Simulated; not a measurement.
# Li2Se (Fm-3m): the host for defect calculations

Aim: the runs on the perfect crystal Li2Se (Fm-3m) that a defect calculation needs first.

Main program and level: unnamed code; plane-wave PAW DFT, PBE; relaxation of the host's cell and atoms, in the first sound run; inputs show where later runs differ.

### Step 1. Starting point

Symmetry: Fm-3m, No. 225, cubic system. Conventional cell: a = 5.952 Å, b = 5.952 Å, c = 5.952 Å, α = 90.00°, β = 90.00°, γ = 90.00°. Li has 4 Se at 2.58 Å nearest. Nearest to Se lie 8 Li at 2.58 Å. Farther neighbours and most contacts between anions are not listed.

### Step 2. Host cell relaxation

Cell and atoms are relaxed together, until forces and stress fall under their thresholds.

File cell/input.yaml:

```yaml
crystal:
  lattice:
    - [0.0, 2.9760443, 2.9760443]
    - [2.9760443, 0.0, 2.9760443]
    - [2.9760443, 2.9760443, 0.0]
  atoms:
    - { symbol: Li, position: [0.75, 0.75, 0.75] }
    - { symbol: Li, position: [0.25, 0.25, 0.25] }
    - { symbol: Se, position: [0.0, 0.0, 0.0] }
basis:
  ecutwfc: 420
  xc_grid: 2
hamiltonian:
  xc: pbe
kpoints:
  mp_grid: { grid: [8, 8, 8] }
scf:
  occupations: { method: fixed }
  max_iter: 100
relax:
  f_tol: 0.005
  max_steps: 60
  cell: {}
output:
  forces: true
  stress: true
checkpoint:
  write: "../cell.run"
  compress: false
  write_wavefunctions: false
  write_every: 100000
```

Launch:

```
> dft run input.yaml --threads 32 --pin off --max-ram 84787MiB --backend cpu --events-out ev --progress --plain --runs-dir out
```

Numbers of over 12 decimals in the logs are rounded to 6 here.

Log:

```text
[... repeated set-up lines and file paths are left out, and long positions are rounded to six places ...]
Engine: dft, aarch64-unknown-linux-gnu
Pseudopotentials: kind: paw
Pseudopotential: Li, paw, valence charge 3, recommended cutoff 420 eV (normal), Li.paw
Pseudopotential: Se, paw, valence charge 16, recommended cutoff 420 eV (normal), Se.paw
Functional definition: PBE
  parameter kappa = 0.804
  parameter beta = 0.066725
  exchange = pbe_x(kappa = kappa, mu = beta*pi^2/3)
  correlation = pbe_c(beta = beta)
Crystal: 3 atoms, lattice volume = 52.717 Å³
Basis set: ecut = 420 eV, 965 PW (Γ), exchange–correlation on 60×60×60 points (8 copies of the dense FFT grid, shifted against one another)
Bands: 15, of which v1, the nominal top of the filled ones, is band 11 counted from 1 (10 counted from 0)
Symmetry: 48 space group operations
Space group: Fm-3m (ITA 225), of the structure as read, at distance tolerance 3.7e-5 Å
k-points: 29 of 512
Non-local potential: Li, projectors of the file, l = 0: 3, l = 1: 2, l = 2: 1
Non-local potential: Se, projectors of the file, l = 0: 2, l = 1: 2, l = 2: 3, l = 3: 1
PAW form: soft (Blöchl's): semilocal exchange-correlation on the pseudo side does not see the compensation charge
PAW one-centre angular grid: Li, 110 points (default); XC on 64 Gauss nodes
PAW one-centre angular grid: Se, 590 points (default); XC on 64 Gauss nodes
Initial density: superposition of atomic densities (neutral atoms: chi_scale 0, normalization atom), corrected by the library's trained network
Initial wavefunctions: pseudopotential atomic-orbital guess
Functional: x = pbe(κ = 0.804, μ = 0.219515), c = pbe(β = 0.066725)
SCF iter   1: F=—  HF=-5882.262197 eV  |Δ(HF+E_count)|=         —  Δρ=4.67e-4  dr2=1.21e-4  Hψ=1816
preconditioner: auto → none  [insulator: Δε(μ)=2.965 eV  Ē_g=10.510 eV  n_scr=14 (ndim 8)  ℏωp=14.5 eV  f_vac=0.043  ε∞_Penn≈2.9]
SCF iter   2: F=—  HF=-5882.261866 eV  |Δ(HF+E_count)|=   3.31e-4  Δρ=3.52e-4  dr2=1.06e-4  Hψ=1050
SCF iter   3: F=—  HF=-5882.261832 eV  |Δ(HF+E_count)|=   3.34e-5  Δρ=1.63e-4  dr2=1.93e-5  Hψ=713
SCF iter   4: F=—  HF=-5882.261846 eV  |Δ(HF+E_count)|=   1.39e-5  Δρ=6.46e-5  dr2=3.32e-6  Hψ=760
SCF iter   5: F=—  HF=-5882.261845 eV  |Δ(HF+E_count)|=   1.06e-6  Δρ=2.98e-5  dr2=7.16e-7  Hψ=557
SCF iter   6: F=—  HF=-5882.261845 eV  |Δ(HF+E_count)|=   3.04e-7  Δρ=1.15e-5  dr2=1.09e-7  Hψ=599
SCF iter   7: F=-5882.261845 eV  HF=-5882.261845 eV  |Δ(HF+E_count)|=   5.09e-8  Δρ=2.69e-6  dr2=6.00e-9  Hψ=1276
SCF 1 converged in 7 iterations: F = -5882.261845 eV  dr2 = 6.00e-9
  greatest PAW one-centre occupation: 1.000 electrons in one spin orbital (limit 2), on the Se atom at site 2 (counted from 0), in its partial waves of l = 2
relax step   1: F+E_penalty+E_count = -5882.26184484 eV  Δ(F+E_penalty+E_count) = +0.000e0 eV  max|allowed force component| = 1.234e-17 eV/Å  Δτ_max = 0.0000 Å  P = +0.967 GPa  Ω = 52.717 Å³  (7 SCF iters, dr2 threshold 1.00e-7 eV, accepted)
[... the SCF cycles and remarks between the steps are left out from here to the last step ...]
relax step   2: F+E_penalty+E_count = -5882.26603494 eV  Δ(F+E_penalty+E_count) = -4.190e-3 eV  max|allowed force component| = 6.785e-17 eV/Å  Δτ_max = 0.0000 Å  P = +0.129 GPa  Ω = 53.967 Å³  energy of the carried Pulay correction = -2.863e-5 eV  (4 SCF iters, dr2 threshold 3.00e-7 eV, accepted)
relax step   3: F+E_penalty+E_count = -5882.26611360 eV  Δ(F+E_penalty+E_count) = -7.866e-5 eV  max|allowed force component| = 5.397e-17 eV/Å  Δτ_max = 0.0000 Å  P = +0.005 GPa  Ω = 54.165 Å³  energy of the carried Pulay correction = -3.311e-5 eV  (3 SCF iters, dr2 threshold 4.19e-8 eV, accepted)
Initial wavefunctions: pseudopotential atomic-orbital guess (no wavefunctions were taken with the density)
iter 1 solved again at ethr=3.82e-7 eV; its pass at ethr=3.10e-3 eV (dr2=8.40e-5 eV) is discarded
SCF iter   1: F=—  HF=-5882.264815 eV  |Δ(HF+E_count)|=         —  Δρ=2.70e-4  dr2=1.31e-6  Hψ=2724
SCF iter   2: F=—  HF=-5882.265813 eV  |Δ(HF+E_count)|=   9.99e-4  Δρ=1.35e-4  dr2=3.28e-7  Hψ=605
SCF iter   3: F=—  HF=-5882.266074 eV  |Δ(HF+E_count)|=   2.60e-4  Δρ=6.36e-5  dr2=7.63e-8  Hψ=581
SCF iter   4: F=—  HF=-5882.266144 eV  |Δ(HF+E_count)|=   7.04e-5  Δρ=6.25e-6  dr2=2.43e-9  Hψ=717
SCF iter   5: F=—  HF=-5882.266145 eV  |Δ(HF+E_count)|=   6.43e-7  Δρ=7.60e-7  dr2=1.30e-10  Hψ=754
SCF iter   6: F=-5882.266145 eV  HF=-5882.266145 eV  |Δ(HF+E_count)|=   6.82e-9  Δρ=1.17e-7  dr2=1.15e-11  Hψ=1710
SCF 4 converged in 6 iterations: F = -5882.266145 eV  dr2 = 1.15e-11
relax step   4: F+E_penalty+E_count = -5882.26614469 eV  Δ(F+E_penalty+E_count) = -3.109e-5 eV  max|allowed force component| = 4.549e-17 eV/Å  Δτ_max = 0.0000 Å  P = +0.004 GPa  Ω = 54.165 Å³  stress off target by 4.33e-3 GPa  SCF on the basis re-selected at this cell (its energy is not comparable with the rows above)  (6 SCF iters)
basis re-selected at this cell: Δ(F+E_penalty+E_count) = -3.109e-5 eV, ΔP = -0.001 GPa vs the last step (what re-selecting the basis moved, of the pressure what is left beyond the Pulay correction that the steps carried, after the strain that the cell walked [...]
SCF converged after 6 iterations
Free energy (F): -5882.266145 eV
Harris-Foulkes:  -5882.266145 eV  (|F-HF|=7.82e-11)
Internal energy: -5882.266145 eV  (E = F + TS)
E sigma→0 (E₀):  -5882.266145 eV
Fermi energy:    3.401204 eV
--- Per-component energies (eV) ---
  E_band       = -590.250018
  E_kinetic    = 164.169790
  E_local      = -3020.784202  (includes V_loc(G=0)·N_el)
  E_nonlocal   = -662.862671
  E_hartree    = 1431.333203
  E_xc         = -127.113270
  E_vxc        = -127.761214  (∫ρ·V_xc dr)
  E_paw        = -1952.992565  (= ΣΔE_a)
  E_vpaw       = 194.322230  (= ΣTr[D̂ρ^β])
  E_aug_tail   = -0.000436  (compensation charges beyond the density's cutoff)
  E_ewald      = -1714.015993
  E_smearing   = -0.000000  (= −TS)
  E_closure    = 0.000000  (closes the sum)
  Σ components = -5882.266145   (vs F -5882.266145, Δ=0.00e0)
--- Forces (eV/Å), atoms counted from 1 ---
  atom   1  Li     0.00000000    -0.00000000    -0.00000000
  atom   2  Li    -0.00000000     0.00000000     0.00000000
  atom   3  Se    -0.00000000     0.00000000    -0.00000000
  max |Σ_I F_I| component: 2.78e-17 eV/Å
--- Stress (GPa, compression-positive) ---
        0.004330      -0.000000      -0.000000
       -0.000000       0.004330      -0.000000
       -0.000000      -0.000000       0.004330
  P = ⅓ Tr σ = 0.0043 GPa (0.043 kbar)
--- Relaxed structure (3 steps of the walk, 3 accepted, 1 SCFs on fresh bases) ---
  F+E_penalty+E_count = -5882.26614469 eV   max|allowed force component| = 4.549e-17 eV/Å   (the final SCF, on the basis selected at the relaxed cell)
  cell:  # Å, volume = 54.1654 Å³
    - [0, 3.003061, 3.003061]
    - [3.003061, 0, 3.003061]
    - [3.003061, 3.003061, 0]
  atoms:
    - { symbol: Li, position: [0.75, 0.75, 0.75] }
    - { symbol: Li, position: [0.25, 0.25, 0.25] }
    - { symbol: Se, position: [0, 0, 0] }
```

Elapsed: 0.66 s, on 32 threads of Arm Neoverse V2, shared host; peak memory 0.19 GiB.

The steps of the relaxation:

| step | energy less that of the first step (eV) | largest force component (eV/Å) | pressure (GPa) | volume (Å³) |
| --- | --- | --- | --- | --- |
| 1 | 0.0000 | 0.0000 | 0.97 | 52.72 |
| 2 | -0.0042 | 0.0000 | 0.13 | 53.97 |
| 3 | -0.0043 | 0.0000 | 0.00 | 54.17 |
| 4* | -0.0043 | 0.0000 | 0.00 | 54.17 |

Relaxation steps marked * repeat the geometry before them on a plane-wave basis chosen anew for their cell, so energy and pressure can jump there.

Forces are held to the 48 operations that the run works with; a distortion that breaks them can't arise in this run.

| conventional cell, symmetrised | before | after | change |
| --- | --- | --- | --- |
| a (Å) | 5.952 | 6.006 | +0.9 % |
| b (Å) | 5.952 | 6.006 | +0.9 % |
| c (Å) | 5.952 | 6.006 | +0.9 % |
| volume (Å³/atom) | 17.57 | 18.06 | +2.7 % |

Final coordinates:

```xyz
3
Lattice="0.0000 3.0031 3.0031 3.0031 0.0000 3.0031 3.0031 3.0031 0.0000" Properties=species:S:1:pos:R:3 pbc="T T T"
Li    4.5046    4.5046    4.5046
Li    1.5015    1.5015    1.5015
Se    0.0000    0.0000    0.0000
```

Numbers from this step:

* pressure: 0.004330 GPa

The relaxation ends with a pressure of 0.00 GPa.

### Step 3. Dielectric tensors of the host

The response to a uniform electric field gives the electronic dielectric tensor.

This step: plane-wave PAW DFPT, PBEsol; dielectric tensors, Born charges and zone-centre modes of the host.

File eps/input.yaml:

```yaml
crystal:
  lattice:
    - [0.0, 3.0030606938, 3.0030606938]
    - [3.0030606938, 0.0, 3.0030606938]
    - [3.0030606938, 3.0030606938, 0.0]
  atoms:
    - { symbol: Li, position: [0.75, 0.75, 0.75] }
    - { symbol: Li, position: [0.25, 0.25, 0.25] }
    - { symbol: Se, position: [0.0, 0.0, 0.0] }
basis:
  ecutwfc: 420
hamiltonian:
  xc: pbesol
kpoints:
  mp_grid: { grid: [7, 7, 7] }
scf:
  occupations: { method: fixed }
  max_iter: 100
phonons:
  method: dfpt
  dielectric: true
  rigid_motions: translations
```

Log:

```text
[...]
Crystal: 3 atoms, lattice volume = 54.165 Å³
Basis set: ecut = 420 eV, 1067 PW (Γ), exchange–correlation on 60×60×60 points (8 copies of the dense FFT grid, shifted against one another)
Bands: 15, of which v1, the nominal top of the filled ones, is band 11 counted from 1 (10 counted from 0)
[... 1 set-up line as in the run before ...]
k-points: 64 of 343 (irreducible under 4 space group operations, time reversal used)
[...]
SCF iter   1: F=—  HF=-5833.971730 eV  |Δ(HF+E_count)|=         —  Δρ=1.88e-3  dr2=1.53e-3  Hψ=3966
[...]
SCF iter   8: F=-5833.969960 eV  HF=-5833.969960 eV  |Δ(HF+E_count)|=   1.52e-9  Δρ=3.25e-8  dr2=7.69e-13  Hψ=4814
SCF 1 converged in 8 iterations: F = -5833.969960 eV  dr2 = 7.69e-13
[...]
NSCF: frozen V_eff on 6 k-points
DFPT response loops at Γ: preconditioner auto → none (the input reference at scf.mixing.eps_inf says where Resta's filter doesn't serve); β = 0.50; Broyden in place of MSR1
── the response to a field inside a basis, on 8×8×8 k-points: an SCF that follows is theirs, and a resumed run solves both again ──
Bands: 12, of which v1, the nominal top of the filled ones, is band 11 counted from 1 (10 counted from 0)
k-points: 60 of 512 (irreducible under 12 space group operations)
[...]
Eigensolver: Dense (60 Hₖ)
SCF iter   1: F=—  HF=-5833.967955 eV  |Δ(HF+E_count)|=         —  Δρ=4.87e-5  dr2=4.71e-7
[...]
SCF iter   3: F=-5833.967956 eV  HF=-5833.967956 eV  |Δ(HF+E_count)|=   2.55e-7  Δρ=9.67e-6  dr2=2.88e-8
SCF 1 converged in 3 iterations: F = -5833.967956 eV  dr2 = 2.88e-8
[...]
SCF converged after 8 iterations
Free energy (F): -5833.969960 eV
[...]
Internal energy: -5833.969960 eV  (E = F + TS)
E sigma→0 (E₀):  -5833.969960 eV
Fermi energy:    3.318791 eV
[...]
--- Band table (eV; the first three rows and the last of 64) ---
[...]
[... further k-points left out ...]
--- Phonons (Γ-DFPT): 2 representative perturbations + reference, on 64 of 343 k-points (Σ response iterations 6) ---
  k mesh reduced under 4 symmetry operations, with k and −k counted as one. Each operation leaves every solved perturbation unchanged. A smaller set is not considered because the run solves the response to a homogeneous field
  ASR residual: 2.684e-5 → 0.000e0 eV/Å²; symmetrization residual: 2.279e-7 eV/Å²
  ASR residual per site (eV/Å²): 2.99e-6 2.99e-6 2.68e-5
  Γ frequencies (cm⁻¹): 0.00 0.00 0.00 270.52 270.52 270.52 337.42 337.42 337.42
  ε∞ (high-frequency dielectric tensor):
        4.398522     0.000000    -0.000000
        0.000000     4.398522    -0.000000
       -0.000000    -0.000000     4.398522
  ε⁰ (static dielectric tensor: ions relaxed, cell fixed):
        8.239872     0.000000    -0.000000
        0.000000     8.239872    -0.000000
       -0.000000    -0.000000     8.239872
  ε⁰ − ε∞ (ionic part):
        3.841351     0.000000    -0.000000
        0.000000     3.841351    -0.000000
       -0.000000    -0.000000     3.841351
  softest optical mode at Γ: 270.52 cm⁻¹; the repairs (sum rule, projections) moved no ω² at Γ by more than (0.44 cm⁻¹)²
  Born effective charges Z* (e; rows j = field, columns β = displacement):
    site 0:
         0.95566    0.00000   -0.00000
         0.00000    0.95566    0.00000
         0.00000   -0.00000    0.95566
    site 1:
         0.95566    0.00000   -0.00000
         0.00000    0.95566    0.00000
         0.00000   -0.00000    0.95566
    site 2:
        -1.91132   -0.00000    0.00000
        -0.00000   -1.91132   -0.00000
        -0.00000    0.00000   -1.91132
  Z* charge neutrality: 2.116e-4 e pre-enforcement
  solved inside a basis spanned on kpoints, on 8×8×8 k-points, its susceptibility summed on 12×12×12: ε∞ is read to err by 1.1e-2, Z* by 1.7e-2 e (field_mesh: kpoints solves on kpoints); Z* is corrected for what the basis lacks
  optical modes at Γ without the LO–TO term, one row a degenerate level:
      ω (cm⁻¹)  modes    IR ((D/Å)²/amu)
        270.52      3            21.4181
        337.42      3             0.0000
  optical modes at Γ + LO–TO along q̂ = [1.0000, 0.0000, 0.0000]:
      ω (cm⁻¹)  modes    IR ((D/Å)²/amu)
        270.52      2            14.2787
        337.42      3             0.0000
        370.27      1             7.1394
  optical modes at Γ + LO–TO along q̂ = [0.0000, 1.0000, 0.0000]:
      ω (cm⁻¹)  modes    IR ((D/Å)²/amu)
        270.52      2            14.2787
        337.42      3             0.0000
        370.27      1             7.1394
  optical modes at Γ + LO–TO along q̂ = [0.0000, 0.0000, 1.0000]:
      ω (cm⁻¹)  modes    IR ((D/Å)²/amu)
        270.52      2            14.2787
        337.42      3             0.0000
        370.27      1             7.1394
```

Run time: 4.1 s. Hardware: 32 threads; peak memory 0.39 GiB; 74 s of CPU time.

Electronic dielectric tensor:

```
4.40 0.00 0.00
0.00 4.40 0.00
0.00 0.00 4.40
```

Static dielectric tensor:

```
8.24 0.00 0.00
0.00 8.24 0.00
0.00 0.00 8.24
```

The electronic dielectric tensor is isotropic, 4.40. The static dielectric tensor is isotropic, 8.24.

### Step 4. Outcome

```json
{"primitive cell vectors, lengths": "4.247, 4.247, 4.247 Å", "electronic dielectric constant": "4.40", "static dielectric constant": "8.24", "gap on the k-mesh of the response run (PBEsol)": "2.98 eV"}
```

**Reading.** The cell grew by 2.7 % in volume. The k-mesh can miss the band edges, so this gap is an upper bound at this level. All at zero temperature.

[Logs are printed without paths, hosts, clocks, repeated set-up lines and the standing remarks that a program may print on its own settings, such as how far it seeks lower states.]

[Hosts, paths, dates, database ids (printed as entryN), source tags and the programs' standing remarks are cut or masked in the printed files.]

[Runs of the host that timed out are not shown.]

[For some hosts the program warned that the k-mesh of the response run may be too coarse for force constants and the static dielectric constant; such warnings are not always shown.]
